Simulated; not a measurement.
# AlN (P6_3mc): O_N, q = 0, part 2 of 3

One charge state (0) of a substitutional impurity in AlN (P6_3mc), run in a cell of 72 host atoms with 1 N taken out and 1 O put in.

Plane-wave PAW DFT, r2SCAN and HSE06; relaxation and single points of a defect supercell.

So far: Set-up; Geometry, r2SCAN.

### 3. Relaxing the atoms, HSE06

Level of this step: plane-wave PAW DFT, HSE06; relaxation of all atoms of a supercell; PAW set soft_1.

A change of functional changes the forces, most of all where a carrier localises, so the structure is relaxed again under HSE06.

Input file q0_M1.hrelax/input.yaml:

```yaml
crystal:
  checkpoint: "../q0_M1.relax.run"
  host: checkpoint
basis:
  ecutwfc: 420
  xc_grid: 2
hamiltonian:
  xc: hse06
  pseudopotentials: { kind: paw, paw: { folder: soft_1 } }
kpoints:
  mp_grid: { grid: [1, 1, 1], shift: [0.25, 0.25, 0.25] }
magnetization:
  spin_polarized: true
  initial_magnetization: 1
  spin_locking: { lock_magnetization: hard }
scf:
  occupations: { method: fixed }
  max_iter: 100
output:
  forces: true
  charged_corrections:
    epsilon: [4.49, 4.49, 4.72]
    static_epsilon: [8.15, 8.15, 9.65]
    defect_position: [0.555556, 0.444444, 0.440398]
relax:
  f_tol: 0.03
  max_steps: 40
  escape_saddle: false
checkpoint:
  write: "../q0_M1.hrelax.run"
  compress: false
  write_wavefunctions: true
  write_every: 100000
```

Run with:

```sh
$ dft run input.yaml --threads 8 --pin off --max-ram 18841MiB --backend cpu --events-out ev --progress --plain --runs-dir out
```

Numbers of over 12 decimals in the logs are rounded to 6 here.

The program printed:

```text
[...]
Warning: kpoints.mp_grid.shift: disabling space-group detection — at a shift other than 0 and half a step a hybrid functional's run that is held to the crystal's symmetry can end above its lowest state, and by default nothing tells of it, so the full k-mesh [...]
crystal.checkpoint: the structure is that of <dir>, a `relax` run, at its step 8: its result, under r2scan at a charge of 0 e; 72 atoms read, 0 with a starting moment; this deck's functional is hse06; no density is read with it (checkpoint.read); [...]
exact exchange: scf.exx.singularity resolves to wigner_seitz, which cuts the screened interaction at the faces of the exchange supercell's Wigner-Seitz cell, so that each pair interacts once, at the shortest of its separations (the periodic images that this [...]
[...]
davidson cushion auto → on  (no smearing: the cushion is to keep the highest requested band from converging to the state above it; pin scf.eigensolver.cushion to override)
Crystal: 72 atoms, lattice volume = 748.907 Å³
Basis set: ecut = 420 eV, 14685 PW (Γ), exchange–correlation on 128×128×144 points (8 copies of the dense FFT grid, shifted against one another)
Bands: 217, of which v1, the nominal top of the filled ones, is band 145 counted from 1 (144 counted from 0)
Symmetry: 1 space group operations
k-points: 1
[...]
Starting moments: Σ|m| = 1 μB on 72 of 72 sites
[...]
SCF iter  13: F=-33454.584416 eV  HF=-33454.584416 eV  |F-HF|=3.05e-9  |Δ(HF+E_count)|=   7.20e-8  Δρ=1.41e-6 (↑1.35e-6 ↓1.41e-6)  dr2=3.12e-8  dr2_m=7.11e-9  M=1.000 μB ∫|m|=1.050 μB  ethr=1.10e-10  ⟨swp⟩=4.5  Hψ=1301  notcnv=0
SCF 1 converged in 13 iterations: F = -33454.584416 eV  dr2 = 3.12e-8
[...]
Starting moments: Σ|m| = 1 μB on 72 of 72 sites; this step starts from the density that it was given
[...]
Exchange kernel: α = 0.2500, screened, ω = 0.2079 Å⁻¹, Wigner–Seitz truncation, v(0) = 858.6100 eV·Å³, q-mesh 1×1×1, nearest image of the exchange supercell L = 9.32 Å, pair-density grid 45×45×48, without the augmentation charges, whose exchange is taken in [...]
Frozen-core exchange: fock
[...]
SCF iter   6: F=-33471.334829 eV  HF=-33471.334841 eV  |F-HF|=1.20e-5  |Δ(HF+E_count)|=   3.02e-5  Δρ=2.63e-5 (↑2.63e-5 ↓2.39e-5)  dr2=1.50e-5  dr2_m=2.85e-7  M=1.000 μB ∫|m|=1.070 μB  ethr=3.02e-8  ⟨swp⟩=4.0  Hψ=1038  notcnv=0  defer=1
SCF 2 stopped early in 6 iterations: F = -33471.334829 eV  dr2 = 1.50e-5
  Residual-converged pass: ⟨swp⟩=3.0  Hψ=1100  notcnv=0  max |occ|·‖R‖ = 4.8e-6 eV (tolerance 6.7e-6 eV)  dr2=1.45e-5  dr2_m=2.86e-7  dr2_onsite=9.40e-7  max |Δocc| = 0.0e0
hybrid outer 1: dexx = +1.065e-1 eV, tail = 7.04e-5 eV
SCF iter   1: F=—  HF=-33471.334243 eV  |F-HF|=—  |Δ(HF+E_count)|=         —  Δρ=1.11e-5 (↑1.04e-5 ↓1.11e-5)  dr2=3.59e-6  dr2_m=7.16e-8  M=1.000 μB ∫|m|=1.070 μB  β_m=0.30  ethr=1.22e-7  ⟨swp⟩=4.0  Hψ=980  notcnv=0
[...]
SCF iter   4: F=-33471.334244 eV  HF=-33471.334244 eV  |F-HF|=3.88e-8  |Δ(HF+E_count)|=   2.11e-7  Δρ=2.93e-6 (↑2.93e-6 ↓2.54e-6)  dr2=9.20e-8  dr2_m=9.65e-9  M=1.000 μB ∫|m|=1.070 μB  ethr=1.88e-10  ⟨swp⟩=5.5  Hψ=1000  notcnv=0  defer=8
SCF 3 converged in 4 iterations: F = -33471.334244 eV  dr2 = 9.20e-8
[...]
hybrid outer 2: dexx = +1.474e-6 eV, tail = 2.28e-7 eV, Δε = 1.02e-3 eV (about 6.54e-5 eV left of the loop's levels), ΔF = 1.85e-3 eV/Å (tail 4.43e-4)
this state was not tested for a lower state beside it, because the functional holds exact exchange (a hybrid, or Hartree-Fock), whose exchange loop this test does not read (fock_operator); [...]
relax step   1: F+E_penalty+E_count = -33471.33424418 eV  Δ(F+E_penalty+E_count) = +0.000e0 eV  max|allowed force component| = 5.602e-2 eV/Å  Δτ_max = 0.0000 Å  (23 SCF iters, accepted)
[...]
SCF iter   5: F=-33471.334732 eV  HF=-33471.334732 eV  |F-HF|=1.45e-9  |Δ(HF+E_count)|=   2.26e-7  Δρ=4.04e-6 (↑4.04e-6 ↓3.53e-6)  dr2=1.57e-7  dr2_m=3.77e-8  M=1.000 μB ∫|m|=1.070 μB  ethr=6.19e-10  ⟨swp⟩=5.0  Hψ=1139  notcnv=0  defer=2
SCF 4 stopped early in 5 iterations: F = -33471.334732 eV  dr2 = 1.57e-7
[...]
hybrid outer 1: dexx = +8.366e-4 eV, tail = 7.10e-7 eV
SCF iter   1: F=—  HF=-33471.334723 eV  |F-HF|=—  |Δ(HF+E_count)|=         —  Δρ=1.72e-6 (↑1.72e-6 ↓1.65e-6)  dr2=7.78e-8  dr2_m=4.33e-9  M=1.000 μB ∫|m|=1.070 μB  β_m=0.30  ethr=1.23e-9  ⟨swp⟩=7.5  Hψ=982  notcnv=0
SCF iter   2: F=-33471.334723 eV  HF=-33471.334723 eV  |F-HF|=3.89e-9  |Δ(HF+E_count)|=   3.70e-9  Δρ=1.18e-6 (↑1.18e-6 ↓1.01e-6)  dr2=1.56e-8  dr2_m=2.79e-9  M=1.000 μB ∫|m|=1.070 μB  ethr=2.62e-11  ⟨swp⟩=6.0  Hψ=1238  notcnv=0  defer=2
SCF 5 converged in 2 iterations: F = -33471.334723 eV  dr2 = 1.56e-8
[...]
relax step   2: F+E_penalty+E_count = -33471.33472268 eV  Δ(F+E_penalty+E_count) = -4.785e-4 eV  max|allowed force component| = 2.145e-2 eV/Å  Δτ_max = 0.0029 Å  (7 SCF iters, accepted)
hybrid SCF converged: 2 outer / 7 inner (+0 warm-up), last move |dexx| = 1.49e-8 eV, tail = 3.86e-8 eV
Magnetization: 1.0000 μB (145.0000 up, 144.0000 down)
Absolute magnetization: 1.0749 μB (∫|ρ↑−ρ↓|, with the PAW one-centre terms)
[...]
Per-site moments (μB) at R_I (Å): [(0.000151918, 0.773568), (0.00333945, 0.780047), (0.041613, 0.767191), [... 69 left out ...]
Free energy (F): -33471.334723 eV
[...]
Internal energy: -33471.334723 eV  (E = F + TS)
E sigma→0 (E₀):  -33471.334723 eV
Fermi energy:    10.552623 (↑ 10.552623, ↓ 6.003035) eV
[...]
--- Forces (eV/Å), atoms counted from 1 ---
  atom   1  Al    -0.00013662     0.00064977    -0.00850706
  atom   2  Al    -0.02145026    -0.01053107    -0.00653630
  [... 23 atoms left out ...]
  atom  26  Al     0.01579952    -0.01432026    -0.00476073
  atom  27  N     -0.01423910     0.00446130     0.01046819
  atom  28  N      0.00272931    -0.00512389     0.00106221
  [... 4 atoms left out ...]
  atom  33  Al     0.00316684     0.00227150    -0.00385825
  atom  34  Al    -0.00191913     0.01838489    -0.00646736
  atom  35  O      0.01564537     0.01103012     0.00163251
  atom  36  N     -0.00384193     0.00358258     0.00167031
  [... 6 atoms left out ...]
  atom  43  N     -0.00350271    -0.01248307     0.01116377
  [... 14 atoms left out ...]
  atom  58  Al    -0.01046486    -0.00749884    -0.00689579
  [... 5 atoms left out ...]
  atom  64  N      0.00255144     0.00164866     0.00901028
  [... 8 atoms left out ...]
  max |Σ_I F_I| component: 1.81e-4 eV/Å
--- Band table (eV) ---
[...]
guard bands above this table: 20 of the run's 217 bands. The solve was not asked for them (output.publish_guard_bands: true or output.eigenvalues: true publishes all)
--- Relaxed structure (2 steps of the walk, 2 accepted, 0 SCFs on fresh bases) ---
  F+E_penalty+E_count = -33471.33472268 eV   max|allowed force component| = 2.145e-2 eV/Å
  atoms:
    - { symbol: Al, position: [0.221123, 0.109663, 0.247621] }
    - { symbol: Al, position: [0.117910, 0.225179, 0.500495] }
    [... 23 atoms left out ...]
    - { symbol: Al, position: [0.434799, 0.227177, 0.505232] }
    - { symbol: N, position: [0.552404, 0.115379, 0.442695] }
    - { symbol: N, position: [0.444841, 0.222433, 0.189736] }
    [... 4 atoms left out ...]
    - { symbol: Al, position: [0.559532, 0.445994, 0.237497] }
    - { symbol: Al, position: [0.434677, 0.539888, 0.505380] }
    - { symbol: O, position: [0.577424, 0.455242, 0.423729] }
    - { symbol: N, position: [0.444748, 0.554336, 0.189773] }
    [... 6 atoms left out ...]
    - { symbol: N, position: [0.552302, 0.769822, 0.442684] }
    [... 14 atoms left out ...]
    - { symbol: Al, position: [0.787181, 0.559950, 0.498334] }
    [... 5 atoms left out ...]
    - { symbol: N, position: [0.774108, 0.553100, 0.687264] }
    [... 8 atoms left out ...]
```

The job ended after 5 min (8 threads of Arm Neoverse V1, shared host; peak memory 3.1 GiB).

No atom moved by 0.005 Å in the relaxation.

The largest force component ends at 0.0215 eV/Å, within the tolerance of 0.03 eV/Å. The energy fell by 0.00 eV.

Neighbours of O35 at the end:

| atom | distance (Å) |
| --- | --- |
| Al58 | 1.849 |
| Al33 | 1.860 |
| Al34 | 2.025 |
| Al26 | 2.029 |
| N60 | 2.873 |
| N59 | 2.959 |
| N67 | 2.960 |
| N36 | 2.992 |
| N28 | 2.997 |

[end of part 2 of 3]

[Logs are printed without paths, hosts, clocks, repeated set-up lines and the standing remarks that a program may print on its own settings, such as how far it seeks lower states.]

[Hosts, paths, dates, database ids (printed as entryN), source tags and the programs' standing remarks are cut or masked in the printed files.]

[A defect's name tells the site on which it was built; relaxed atoms can leave that site.]

[For some hosts the program warned that the k-mesh of the response run may be too coarse for force constants and the static dielectric constant; such warnings are not shown here.]
